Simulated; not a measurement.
Records of electronic-structure calculations.

### CuPd (Skaergaardite, Pm-3m): phonons and vibrational spectra

It takes space group Pm-3m (No. 221, cubic). Conventional cell: a = 2.961 Å, b = 2.961 Å, c = 2.961 Å, α = 90.00°, β = 90.00°, γ = 90.00°. Nearest to Cu lie 8 Pd at 2.56 Å. Nearest to Pd lie 8 Cu at 2.56 Å. Farther neighbours are not listed.

```xyz
2
Lattice="2.9613 0.0000 0.0000 0.0000 2.9613 0.0000 0.0000 0.0000 2.9613" Properties=species:S:1:pos:R:3 pbc="T T T"
Cu    0.0000    0.0000    0.0000
Pd    1.4806    1.4806    1.4806
```

```
method                                                  : DFT PBEsol, scalar-relativistic, plane waves, PAW
program                                                 : unnamed code
settings of one run                                     : cutoff 420 eV, 16×16×16 k-mesh, 4×4×4 q-mesh, Methfessel-Paxton occupations, smearing width 0.2 eV
cost                                                    : 4 runs, 10 min in all on 4 threads of Arm Neoverse V1, shared host (the runs of this entry)
notes                                                   : The database entry behind the starting cell differs from later determinations by our own check (about 0.35 % long). With no gap, or one that is small against the smearing, the frequencies hang on the k mesh and the smearing, most of all near Kohn anomalies. The phonon runs are without spin polarisation, although the cell has an odd electron count. These are harmonic frequencies at zero temperature: anharmonic shifts, linewidths and thermal expansion are left out.
space group after relaxation (within 0.01 Å)            : Pm-3m
volume per atom                                         : 13.0 Å³
electronic character                                    : no gap on this mesh
highest optical mode at the zone centre (no LO-TO term) : 223 cm⁻¹
lowest optical zone-centre mode                         : 223 cm⁻¹
lowest mode on the q mesh (acoustic modes at Γ apart)   : 37.4 cm⁻¹
highest frequency on the path or at a solved wavevector : 245 cm⁻¹
zero-point energy per atom                              : 29.8 meV
heat capacity at 300 K                                  : 23.6 J/(mol atoms K)
vibrational entropy at 300 K                            : 34.4 J/(mol atoms K)
Debye temperature (second moment)                       : 317 K
imaginary modes on the 4×4×4 q mesh                     : none
```

The structure is a minimum as far as tested: no mode is imaginary at the 10 irreducible wavevectors of the 4×4×4 mesh, and the softest away from the acoustic zeros lies at 37 cm⁻¹. The optical modes at Γ form one degenerate level at 223 cm⁻¹.

[Logs are printed without paths, hosts, clocks, repeated set-up lines and the standing remarks that a program may print on its own settings, such as how far it seeks lower states.]

[Hosts, paths, dates, database ids (printed as entryN), source tags and the programs' standing remarks are cut or masked in the printed files.]
